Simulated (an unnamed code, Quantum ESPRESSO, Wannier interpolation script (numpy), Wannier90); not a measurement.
# ZrC: spin Hall conductivity from Wannier functions, part 2 of 2

Aim: the intrinsic spin Hall conductivity of ZrC and its change with filling.

unnamed code; PBE, plane waves, spinors with spin–orbit coupling; Wannier interpolation.

So far, spin Hall conductivity: step 4 (Berry-phase sums) -369.

The database entry behind the starting cell differs from later determinations by our own check (an axis about 0.7 % long against later determinations), so it need not match the best structure at ambient conditions.

## (5) A variant

Level of this step: Wannier interpolation of PBE plane-wave DFT on spinors with spin-orbit coupling, PAW potentials; rigid bands, intrinsic parts (Wannier interpolation script (numpy)).

One choice of the model is changed to see whether the results hang on it: a narrow outer window.

File berry.in:

```
seed = w
model = projections
fermi_energy = 14.50766
temperature = 300
threads = 2
electrons = 8
meshes = 30 30 30  60 60 60
reduce_mesh = true
frozen_window = 3.16 17.51
subspace_iterations = 15
spread_steps = 150
start = atomic
broadening = 0.1
outer_window = 3.16 36.89
bands_file = bands.tsv
path = 0 0 0  0.5 0 0.5  0.625 0.25 0.625  0.375 0.375 0.75  0 0 0  0.5 0.5 0.5
check_window = 1.5
```

Started as:

```bash
> python berry.py berry.in
```

What it wrote:

```text
Wannier interpolation of Berry-phase quantities

 bands 70, functions 26, k-points 125 (5 5 5), neighbours 8
 states in the outer window: 28 to 30; frozen: 8 to 18
 subspace: Omega_I = 29.0877 A^2 after 15 iterations; least singular value of the projections 5.69e-13; spread descent 115 steps; share on the trial orbitals 0.9951
 total spread 47.8491 A^2
   n      centre (A)                     spread (A^2)
   1    2.4398    2.4993    2.4199     2.5289
   2    2.5049    2.3200    2.3397     2.5136
   3    2.3823    2.3314    2.3008     3.8059
   4    2.4491    2.2794    2.3979     3.9343
   5    2.2714    2.2465    2.4056     3.9481
   6    2.2039    2.3441    2.3659     3.7847
[...]
sums are averaged over 96 operations of the point group (48 with time reversal)
 Fermi level of the model for 8 electrons at 300 K: 14.5836 eV (+76 meV from the typed one)

 bands on the path within 1.5 eV of the Fermi level: miss against the run's own, r.m.s. 83.1 meV, largest 451 meV (523 levels)
 model ready after 12 s

 anomalous Hall conductivity at the Fermi level (S/cm)
   mesh            T = 0: yz          zx          xy    |  T: yz          zx          xy       seconds   points summed
   30   30   30          0.0         0.0         0.0  |         0.0         0.0         0.0      15.6     27000
   60   60   60          0.0         0.0         0.0  |         0.0         0.0         0.0       5.3      9000
 mesh 30 30 30: spin Hall z:xy x:yz y:zx    -393.4    -393.4    -393.4; orbital     805.8     805.8     805.8; Nernst   0.000   0.000   0.000
 mesh 60 60 60: spin Hall z:xy x:yz y:zx    -418.9    -418.9    -418.9; orbital     831.2     831.2     831.2; Nernst   0.000   0.000   0.000
 largest part removed by the averaging on the shifted mesh 30 30 30 (noise of model and mesh): ahc 28, shc 69, ohc 102

 at the Fermi level, T = 300 K: states below 8.000, density of states 0.264 /eV a cell
[...]
plasma energies xx yy zz (eV):    3.217    3.217    3.217
[...]
spin Hall conductivity ((hbar/e) S/cm); rows current, columns field
   x         0.0        0.0        0.0
             0.0        0.0     -418.9
             0.0      418.9        0.0
   y         0.0        0.0      418.9
             0.0        0.0        0.0
          -418.9        0.0        0.0
   z         0.0     -418.9        0.0
           418.9        0.0        0.0
             0.0        0.0        0.0
 orbital (atom-centred) Hall conductivity ((hbar/e) S/cm); rows current, columns field
   x         0.0        0.0        0.0
             0.0        0.0      831.2
             0.0     -831.2        0.0
   y         0.0        0.0     -831.2
             0.0        0.0        0.0
           831.2        0.0        0.0
   z         0.0      831.2        0.0
          -831.2        0.0        0.0
             0.0        0.0        0.0
[...]
done after 33 s
```

Elapsed: 33 s, on 2 threads of Arm Neoverse V2, shared host; peak memory 0.42 GiB.

This step gave:

```yaml
gauge_invariant_spread: 29.09 Å²
miss_along_the_path_near_the_fermi_energy_r_m_s: 0.08310 eV
miss_along_the_path_near_the_fermi_energy_largest: 0.4506 eV
total_spread: 47.85 Å²
```

The miss along the path goes from 18 to 83 meV r.m.s. That is beyond the limits, so its sums don't count.

## (6) A changed input

One choice of the model is changed to see whether the results hang on it: neither subspace iterations nor spread descent (projections alone).

Edit berry.in of step 5 so:

```diff
@@ -8,8 +8,8 @@
 reduce_mesh = true
+outer_window = 3.16 56.73
 frozen_window = 3.16 17.51
-subspace_iterations = 15
-spread_steps = 150
 start = atomic
 broadening = 0.1
-outer_window = 3.16 36.89
+spread_steps = 0
+subspace_iterations = 0
 bands_file = bands.tsv
```

Started as:

```bash
> python berry.py berry.in
```

What it wrote:

```text
Wannier interpolation of Berry-phase quantities

 bands 70, functions 26, k-points 125 (5 5 5), neighbours 8
 states in the outer window: 54 to 60; frozen: 8 to 18
 subspace: Omega_I = 23.4099 A^2 [...]; least singular value of the projections 6.51e-02; [...]; share on the trial orbitals 0.9984
 total spread 42.9861 A^2
   n      centre (A)                     spread (A^2)
   1    2.3650    2.3650    2.3650     3.0778
   2    2.3650    2.3650    2.3650     3.0778
   3    2.3650    2.3650    2.3650     3.0701
   4    2.3650    2.3650    2.3650     3.0701
   5    2.3650    2.3650    2.3650     3.0701
   6    2.3650    2.3650    2.3650     3.0701
[...]
sums are averaged over 96 operations of the point group (48 with time reversal)
 Fermi level of the model for 8 electrons at 300 K: 14.5842 eV (+77 meV from the typed one)

 bands on the path within 1.5 eV of the Fermi level: miss against the run's own, r.m.s. 27.4 meV, largest 83 meV (528 levels)
 model ready after 3 s

 anomalous Hall conductivity at the Fermi level (S/cm)
   mesh            T = 0: yz          zx          xy    |  T: yz          zx          xy       seconds   points summed
   30   30   30          0.0         0.0         0.0  |         0.0         0.0         0.0      15.4     27000
   60   60   60          0.0         0.0         0.0  |         0.0         0.0         0.0       5.4      9000
 mesh 30 30 30: spin Hall z:xy x:yz y:zx    -355.5    -355.5    -355.5; orbital     609.3     609.3     609.3; Nernst   0.000   0.000   0.000
 mesh 60 60 60: spin Hall z:xy x:yz y:zx    -355.7    -355.7    -355.7; orbital     602.0     602.0     602.0; Nernst   0.000   0.000   0.000
 largest part removed by the averaging on the shifted mesh 30 30 30 (noise of model and mesh): ahc 0, shc 3, ohc 49

 at the Fermi level, T = 300 K: states below 8.001, density of states 0.269 /eV a cell
[...]
plasma energies xx yy zz (eV):    3.130    3.130    3.130
[...]
spin Hall conductivity ((hbar/e) S/cm); rows current, columns field
   x         0.0        0.0        0.0
             0.0        0.0     -355.7
             0.0      355.7        0.0
   y         0.0        0.0      355.7
             0.0        0.0        0.0
          -355.7        0.0        0.0
   z         0.0     -355.7        0.0
           355.7        0.0        0.0
             0.0        0.0        0.0
 orbital (atom-centred) Hall conductivity ((hbar/e) S/cm); rows current, columns field
   x         0.0        0.0        0.0
             0.0        0.0      602.0
             0.0     -602.0        0.0
   y         0.0        0.0     -602.0
             0.0        0.0        0.0
           602.0        0.0        0.0
   z         0.0      602.0        0.0
          -602.0        0.0        0.0
             0.0        0.0        0.0
[...]
done after 23 s
```

Elapsed: 24 s, on 2 threads; peak memory 0.42 GiB.

This step gave:

```
gauge-invariant spread                             : 23.41 Å²
miss along the path near the Fermi energy, r.m.s.  : 0.02740 eV
miss along the path near the Fermi energy, largest : 0.08326 eV
total spread                                       : 42.99 Å²
```

On the same mesh the spin Hall value goes from -368 to -356 (hbar/e) S/cm, a change of 3.3 %, so on this mesh it hardly hangs on this choice.

## (7) Size in conductance quanta

The volume an atom is 13.23 Å³, and its cube root, d = 2.36 Å, serves as a length scale. One conductance quantum over that length gives (e²/h)/d = 3.874×10⁻⁵ S / 2.36×10⁻⁸ cm = 1642 S/cm. The computed -369 (ħ/e) × S/cm is -0.22 of that. For a sample with a resistivity of 50 μΩ cm (σ = 2×10⁴ S/cm, a value assumed for the example) the spin Hall angle, θ = (2e/ħ) σ_s/σ, would be 2 × -369/20000 = -3.7 %; authors who leave out the factor 2 quote half of that.

## (8) Results

* spin Hall conductivity z:xy (spin:current,field) at 300 K: -369 (hbar/e) S/cm
* orbital Hall conductivity z:xy at 300 K, atom-centred L of all projected shells: 580 (hbar/e) S/cm
* Wannier functions: 26, miss along the path 18 meV r.m.s. near the Fermi energy

The spin Hall conductivity z:xy is -369 (hbar/e) S/cm. Within ±1.0 eV this spin Hall component is largest in size, about -515, with the Fermi energy shifted by -0.35 eV; away from zero shift the mesh wasn't checked. Only the intrinsic part is computed; wherever there are carriers, scattering adds side-jump and skew parts of either sign.

[Logs and program files are shortened in this print: banners, set-up blocks, solver, clock and traceback lines can be left out without a mark of their own.]

[Logs are printed without paths, hosts, clocks, repeated set-up lines and the standing remarks that a program may print on its own settings, such as how far it seeks lower states.]

[Hosts, paths, dates, database ids (printed as entryN), source tags and the programs' standing remarks are cut or masked in the printed files.]

[Where a cell is said to come from a database of computed structures, the database is the Materials Project.]

[Lattice constants of own cells that a recipe calls measured were typed without a cited source.]

[This study's Quantum ESPRESSO runs used version 7.5.]
